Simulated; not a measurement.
# Monolayer T-CdI2: surface electronic structure, part 4 of 4

Wanted: the bands by layer, the work function or ionisation potential, and valence spectra of monolayer T-CdI2.

DFT, PBEsol, plane-wave PAW, default files, scalar-relativistic (the session's first sound run).

So far, gap on the k-mesh (eV): step 2 (the crystal that the slab is cut from) 2.24.

## Step 6: Density and potential on the grid

This step: DFT, PBEsol, plane-wave PAW, default files, scalar-relativistic.

The density, the localisation function and the potential are written on the grid, to look at the bonding.

Input file input.yaml:

```yaml
crystal:
  lattice:
    - [4.2887031756, 0.0, 0.0]
    - [-2.1443515878, 3.7141258994, 0.0]
    - [0.0, 0.0, 18.4365180971]
  atoms:
    - { symbol: I, position: [0.3333333333, 0.6666666667, 0.5903658056] }
    - { symbol: Cd, position: [0.6666666667, 0.3333333333, 0.5000395242] }
    - { symbol: I, position: [0.0, 0.0, 0.4096832002] }
kpoints:
  mp_grid: { grid: [6, 6, 1] }
scf:
  occupations: { method: fermi_dirac, width: 0.02 }
  n_extra_bands: 8
hamiltonian:
  xc: pbesol
  pseudopotentials: { kind: paw }
output:
  forces: true
  write_density: true
  write_potential: true
  elf: true
  volumetric_format: npy
```

The run is started by

```
> dft run input.yaml --threads 2 --pin off --max-ram 4096MiB --backend cpu --events-out ev --progress --plain --runs-dir out
```

Numbers of over 12 decimals in the logs are rounded to 6 here.

What it wrote:

```text
[...]
Crystal: 3 atoms, lattice volume = 293.671 Å³
Basis set: ecut = 420 eV, 5707 PW (Γ), exchange–correlation on 60×60×250 points (8 copies of the dense FFT grid, shifted against one another)
Bands: 35, of which v1, the nominal top of the filled ones, is band 27 counted from 1 (26 counted from 0)
Symmetry: 6 space group operations
[...]
k-points: 7 of 36 (time reversal used)
[...]
SCF iter   1: F=—  HF=-23050.288557 eV  |F-HF|=—  |Δ(HF+E_count)|=         —  Δρ=1.97e-3  dr2=1.14e-2  ethr=1.77e-3  ⟨swp⟩=11.4  Hψ=1357  notcnv=0
[...]
SCF iter   9: F=-23050.285833 eV  HF=-23050.285833 eV  |F-HF|=6.84e-10  |Δ(HF+E_count)|=   1.94e-8  Δρ=3.13e-7  dr2=8.56e-10  ethr=3.96e-11  ⟨swp⟩=10.3  Hψ=1438  notcnv=0
SCF 1 converged in 9 iterations: F = -23050.285833 eV  dr2 = 8.56e-10
[...]
SCF converged after 9 iterations
[...]
Free energy (F): -23050.285833 eV
[...]
Internal energy: -23050.285833 eV  (E = F + TS)
E sigma→0 (E₀):  -23050.285833 eV
Fermi energy:    -0.610716 eV
[...]
--- Forces (eV/Å), atoms counted from 1 ---
  atom   1  I      0.00000000     0.00000000     0.03181187
  atom   2  Cd    -0.00000000    -0.00000000    -0.00157857
  atom   3  I      0.00000000    -0.00000000    -0.03023275
  max |Σ_I F_I| component: 5.56e-7 eV/Å
--- Band table (eV; the first three rows and the last of 7) ---
  k-point 0: bands = [... 23 lower, -2.2001, -2.2001, -1.9038, -1.9038, 0.9899, 2.4931, 4.1750, 4.2490, ... 4 higher]
  k-point 1: bands = [... 23 lower, -2.5541, -2.5484, -2.4587, -1.8898, 1.4928, 3.1634, 3.9035, 4.3959, ... 4 higher]
  k-point 2: bands = [... 23 lower, -3.2492, -3.0643, -2.2845, -1.9841, 1.0379, 3.3183, 4.4100, 5.1326, ... 4 higher]
  k-point 6: bands = [... 23 lower, -4.2022, -3.8351, -2.3693, -2.3689, 1.3791, 4.4421, 4.4427, 5.8110, ... 4 higher]
```

Run time: 9 s. Hardware: 2 threads of Intel Xeon Platinum 8375C at 2.90GHz (Ice Lake), shared host; peak memory 0.55 GiB; 15 s of CPU time.

Numbers from this step:

| Quantity | Value |
| --- | --- |
| free energy | -23050.2858 eV |
| Fermi energy | -0.6107 eV |
| gap on the k-mesh | 2.541 eV |
| ionisation potential, upper face | 6.415 eV |
| upper vacuum level less the lowest empty level (Kohn–Sham affinity) | 3.874 eV |
| ionisation potential, lower face | 6.415 eV |

ELF in the ca plane at fractional y = 0.000, with atoms of I within 0.2 Å of it. It is the smooth field of the valence electrons, not physical close to the nuclei.

Ten even steps from '0' (0.00) to '9' (0.79), each cell a mean:
```
00000000000136998435872000000000000000000000
00000000000025899777861011211000000000000000
00000000000013689988621135664210000000000000
00000000000000135554211258987521000000000000
00000000000000000011111269998641000000000000
00000000000000011222111269998631000000000000
00000000000001367886411257876420000000000000
00000000000014799888741123442100000000000000
00000000000136998656872000000000000000000000
00000000000137997344773000000000000000000000
```
Columns run along c (18.4 Å), rows up along a (4.3 Å). Atoms in or near the plane, at fractional coordinates: I at (0.41, 0.00).

Electrostatic potential energy in the ca plane at fractional y = 0.000, with atoms of I within 0.2 Å of it. With pseudopotentials it is smooth inside the atoms' cores, unlike the true potential.

Ten even steps from '0' (-13 eV) to '9' (5 eV), each cell a mean:
```
99999999999999840582168999999999999999999999
99999999999999971000478999999999999999999999
99999999999999987435788888889999999999999999
99999999999999999888777777778999999999999999
99999999999999999998766666578999999999999999
99999999999999999988766676678999999999999999
99999999999999998777777787789999999999999999
99999999999999984112688888899999999999999999
99999999999999950130278999999999999999999999
99999999999999830893068999999999999999999999
```
Columns run along c (18.4 Å; values clipped at the 3rd and 97th percentile), rows up along a (4.3 Å). Atoms in or near the plane, at fractional coordinates: I at (0.41, 0.00).

Valence density in the ca plane at fractional y = 0.000, with atoms of I within 0.2 Å of it. It is the smooth field of the valence electrons, not physical close to the nuclei.

Ten steps, logarithmic in the rise over the least value, from '0' (0 e/Å³) to '9' (16 e/Å³), each cell a mean:
```
00000000000000124897310000000000000000000000
00000000000000013554210000000000000000000000
00000000000000001222110011100000000000000000
00000000000000000111111111110000000000000000
00000000000000000000111122211000000000000000
00000000000000000000111122211000000000000000
00000000000000001111111111110000000000000000
00000000000000012333210000000000000000000000
00000000000000024675310000000000000000000000
00000000000000125997320000000000000000000000
```
Columns run along c (18.4 Å), rows up along a (4.3 Å). Atoms in or near the plane, at fractional coordinates: I at (0.41, 0.00).

## Step 7: Outcome

- ionisation potential: 6.42 eV
- electron affinity (Kohn–Sham): 3.87 eV

**Reading.** The valence top of monolayer T-CdI2 lies 6.42 eV below the vacuum and the lowest empty level 3.87 eV without spin–orbit coupling (6.08 and 3.84 eV with it). The gap on the path is indirect, from a point between Γ and M to M; with spin–orbit coupling it is indirect, from Γ to M, 2.24 eV. The scalar-relativistic gap is 0.30 eV wider than in the crystal as given, the usual direction, since the bands that disperse along the stacking narrow in few sheets; relaxation of the sheet may add to it. At 1486.7 eV the valence spectrum has its highest listed peak within 13 eV at 7.3 eV (Cd 4d). The shell named is the one with most of the intensity, cross sections included, not always the one with most states there. In the main run, from 1486.7 eV towards hard X-rays the I 5s share grows by 17 points, as its cross section falls more slowly with photon energy than those of the shells it gains on. With spin-orbit coupling on, the ionisation potential moves from 6.42 to 6.08 eV. The structure comes from a computed Materials Project entry, not from a measurement. The in-plane lattice is the parent's, not this functional's own, and band edges are sensitive to such strain. Semilocal functionals put filled localised shells such as Cd 4d too near the top of the filled states. The affinity uses the Kohn–Sham gap, which is too small, so the true affinity is lower and the true ionisation potential usually higher.

[Logs are printed without paths, hosts, clocks, repeated set-up lines and the standing remarks that a program may print on its own settings, such as how far it seeks lower states.]

[Hosts, paths, dates, database ids (printed as entryN), source tags and the programs' standing remarks are cut or masked in the printed files.]

[Maps of the electrostatic potential energy from the program leave out the sawtooth potential of an applied field or a dipole correction, so their vacuum need not be flat; work functions include it.]
